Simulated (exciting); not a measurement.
# Core excitons at the O K edge of ZrPbO3, part 2 of 2

Aim: the O K absorption edge of ZrPbO3 with the electron–hole interaction treated explicitly, and what each term of the kernel does.

exciting sodium; X-ray absorption, core-level Bethe-Salpeter equation, exchange and statically screened direct term, Tamm-Dancoff, all-electron LAPW+lo LDA.

So far. Step 5 (Independent particles): Maxima (height): 2.7 eV (0.63), 11.2 eV (0.45) and 16.7 eV (0.38). The spectrum differs from the singlet run by 71 % r.m.s. Moving the earlier curve by +1.8 eV leaves 28 %. The highest maximum lies at 2.7 eV (0.63), against 0.9 eV (1.00). Step 6 (Exchange alone): Maxima (height): 2.8 eV (0.62), 11.3 eV (0.46) and 16.7 eV (0.38). Against the independent-particle run the r.m.s. difference is 4 %.

### Step 8. A changed run

In this try the input is made faulty on purpose, to show what that does.

Contents of input.xml:

```
<input>
  <title>ZrPbO3</title>
  <structure speciespath="." autormt="false" epslat="1.0e-5">
    <crystal>
      <basevect>7.9537306454 0.0000000000 0.0000000000</basevect>
      <basevect>0.0000000000 7.9537306454 0.0000000000</basevect>
      <basevect>0.0000000000 0.0000000000 7.9537306454</basevect>
    </crystal>
    <species speciesfile="Pb.xml" rmt="2.300">
      <atom coord="0.5000000000 0.5000000000 0.5000000000"/>
    </species>
    <species speciesfile="Zr.xml" rmt="2.236">
      <atom coord="0.0000000000 0.0000000000 0.0000000000"/>
    </species>
    <species speciesfile="O.xml" rmt="1.621">
      <atom coord="0.0000000000 0.5000000000 0.0000000000"/>
      <atom coord="0.0000000000 0.0000000000 0.5000000000"/>
      <atom coord="0.5000000000 0.0000000000 0.0000000000"/>
    </species>
  </structure>
  <groundstate do="skip" xctype="LDA_PW" ngridk="4 4 4" rgkmax="7" gmaxvr="14" nempty="8" swidth="0.001" maxscl="100" epsengy="1e-5"/>
  <xs xstype="BSE" ngridk="4 4 4" ngridq="4 4 4" vkloff="0.097 0.273 0.493" rgkmax="7" nempty="5" gqmax="3" lmaxapwwf="5" lmaxemat="2" broad="0.01654" tevout="true">
    <energywindow intv="18.010 19.627" points="439"/>
    <screening screentype="full" nempty="58"/>
    <BSE xas="true" xasspecies="3" xasatom="1" xasedge="K" bsetype="singlet" nstlxas="1 1"/>
    <qpointset>
      <qpoint>0 0 0</qpoint>
    </qpointset>
    <plan>
      <doonly task="writepmatxs"/>
      <doonly task="scrcoulint"/>
      <doonly task="exccoulint"/>
    </plan>
  </xs>
</input>
```

Contents of input.xml for the last start (plan only):

```
  <plan>
    <doonly task="bse"/>
  </plan>
```

On the command line:

```
OMP_NUM_THREADS=1 mpirun -n 2 exciting
OMP_NUM_THREADS=2 exciting
```

Numbers of over 12 decimals in the logs are rounded to 6 here.

Log:

```text
| EXCITING SODIUM started for task writepmatxs ( 320)                          =
Info(writepmatxs): Momentum matrix elements finished
| EXCITING SODIUM started for task scrcoulint ( 440)                           =
Info(scrcoulintlauncher): Setting up screened Coulomb interaction matrix W.
Info(scrcoulintlauncher): Using momentum transfer vectors from list :   1 to  1
Info(scrcoulintlauncher): Calculating screened Coulomb interaction matrix W
Info(scrcoulintlauncher): Momentum transfer list index: iqmt=  1
[...]
Info(setup_bse_block): Setting up RR part of hamiltonian
Info(setup_bse_block): Singlet spin state
Info(bse): Diagonalizing RR Hamiltonian (TDA)
Info(bse): Invoking Lapack routine ZHEEVR
       128 eigen solutions found in the interval:
         i1=       1 i2=     128
Info(bse): Writing excition energies and oscillator strengths to text file.
Info(makespectrum_dist): Making spectrum using formula for coupling with time reversed AR basis.
Info(makespectrum_dist): Using formalism for vanishing momentum transfer.
Info(writederived): Writing quantities derived from the macroscopic dielectric function.
Info(bselauncher): Spectrum finished for iqmt=  1
Info(bselauncher): All done for BSE type singlet
```

Wall time 3.4 min (2 MPI ranks of Arm Neoverse V2, shared host).

Wall time by task: writepmatxs 8.5 s, scrcoulint 2.6 min, exccoulint 32 s, bse 1.8 s.

The input has a fault: far too few conduction bands in the BSE. Against the singlet run the r.m.s. difference is 94 %. The highest maximum lies at 0.7 eV (0.10), against 0.9 eV (1.00). Transitions to the missing bands are absent and can't mix into the lines that are left.

| E (eV) | first run | this run |
| --- | --- | --- |
| -3.0 | 0.03 | 0.00 |
| -2.0 | 0.04 | 0.00 |
| -1.0 | 0.10 | 0.01 |
| 0.0 | 0.43 | 0.05 |
| 1.0 | 1.00 | 0.10 |
| 2.0 | 0.46 | 0.03 |
| 3.0 | 0.25 | 0.01 |
| 4.0 | 0.14 | 0.00 |
| 5.0 | 0.26 | 0.00 |
| 6.0 | 0.28 | 0.00 |
| 7.0 | 0.31 | 0.00 |
| 8.0 | 0.38 | 0.00 |
| 9.0 | 0.38 | 0.00 |
| 10.0 | 0.34 | 0.00 |
| 11.0 | 0.26 | 0.00 |
| 12.0 | 0.16 | 0.00 |
| 13.0 | 0.16 | 0.00 |
| 14.0 | 0.18 | 0.00 |
| 15.0 | 0.31 | 0.00 |
| 16.0 | 0.23 | 0.00 |
| 17.0 | 0.17 | 0.00 |
| 18.0 | 0.13 | 0.00 |
| 19.0 | 0.09 | 0.00 |
| 20.0 | 0.06 | 0.00 |
| 21.0 | 0.07 | 0.00 |

### Step 9. From independent particles to the full kernel

| level | curve passes 0.15 (eV) | highest maximum (eV) | its height |
| --- | --- | --- | --- |
| IP | 0.8 | 2.7 | 0.63 |
| RPA | 0.9 | 2.8 | 0.62 |
| singlet | -0.6 | 0.9 | 1.00 |

| E (eV) | IP | RPA | singlet |
| --- | --- | --- | --- |
| -3.0 | 0.01 | 0.01 | 0.03 |
| -2.0 | 0.02 | 0.02 | 0.04 |
| -1.0 | 0.03 | 0.03 | 0.10 |
| 0.0 | 0.06 | 0.06 | 0.43 |
| 1.0 | 0.18 | 0.17 | 1.00 |
| 2.0 | 0.47 | 0.43 | 0.46 |
| 3.0 | 0.62 | 0.61 | 0.25 |
| 4.0 | 0.44 | 0.46 | 0.14 |
| 5.0 | 0.16 | 0.17 | 0.26 |
| 6.0 | 0.13 | 0.13 | 0.28 |
| 7.0 | 0.16 | 0.15 | 0.31 |
| 8.0 | 0.24 | 0.23 | 0.38 |
| 9.0 | 0.39 | 0.38 | 0.38 |
| 10.0 | 0.43 | 0.43 | 0.34 |
| 11.0 | 0.44 | 0.45 | 0.26 |
| 12.0 | 0.34 | 0.35 | 0.16 |
| 13.0 | 0.21 | 0.22 | 0.16 |
| 14.0 | 0.19 | 0.19 | 0.18 |
| 15.0 | 0.22 | 0.22 | 0.31 |
| 16.0 | 0.35 | 0.35 | 0.23 |
| 17.0 | 0.35 | 0.36 | 0.17 |
| 18.0 | 0.25 | 0.26 | 0.13 |
| 19.0 | 0.17 | 0.18 | 0.09 |
| 20.0 | 0.11 | 0.12 | 0.06 |
| 21.0 | 0.09 | 0.09 | 0.07 |

### Step 10. Results

| Property | Result |
| --- | --- |
| absorber and edge | O K, atom 3 |
| surroundings | 2 Zr at 2.10 Å (linear, site symmetry 4/mmm) |
| first bright state | 0.10 eV from the Kohn–Sham onset, on this mesh |
| highest maximum | 0.9 eV |
| cost of the BSE run | 33 min on 2 MPI ranks of Arm Neoverse V2, shared host; the last task ran on as many threads |

**Reading.** Is a core exciton bound? Undecided on this mesh: the first bright state (over 5 % of the brightest) lies at 0.10 eV from the Kohn–Sham onset and at -0.31 eV from the lowest bare transition of its own mesh; weaker or dark states reach down to 0.01 eV. Changing the half width (eV) from 0.45 to 0.11 alters the spectrum by 37 % r.m.s. Exchange alone changes the independent-particle spectrum by 4 % r.m.s. With 64 k points the binding energies are rough, and fine structure above the first lines is partly noise of the mesh. Exchange and the short-range direct term aren't converged in the kernel cutoff. The zero comes from the unshifted 4×4×4 ground-state mesh; it is exact only where the band minimum lies on that mesh. The Kohn–Sham onset, 502 eV, is no photon energy: the scale needs a rigid shift. Bands and screening come from semilocal DFT, whose small gap overscreens. Vibrations and energy-dependent lifetimes are left out. The structure is a Materials Project entry, computed there, and may be a hypothetical form.

[Banner, clock and machine lines of the logs are left out without a mark of their own.]

[Logs are printed without paths, hosts, clocks, repeated set-up lines and the standing remarks that a program may print on its own settings, such as how far it seeks lower states.]

[Hosts, paths, dates, database ids (printed as entryN), source tags and the programs' standing remarks are cut or masked in the printed files.]
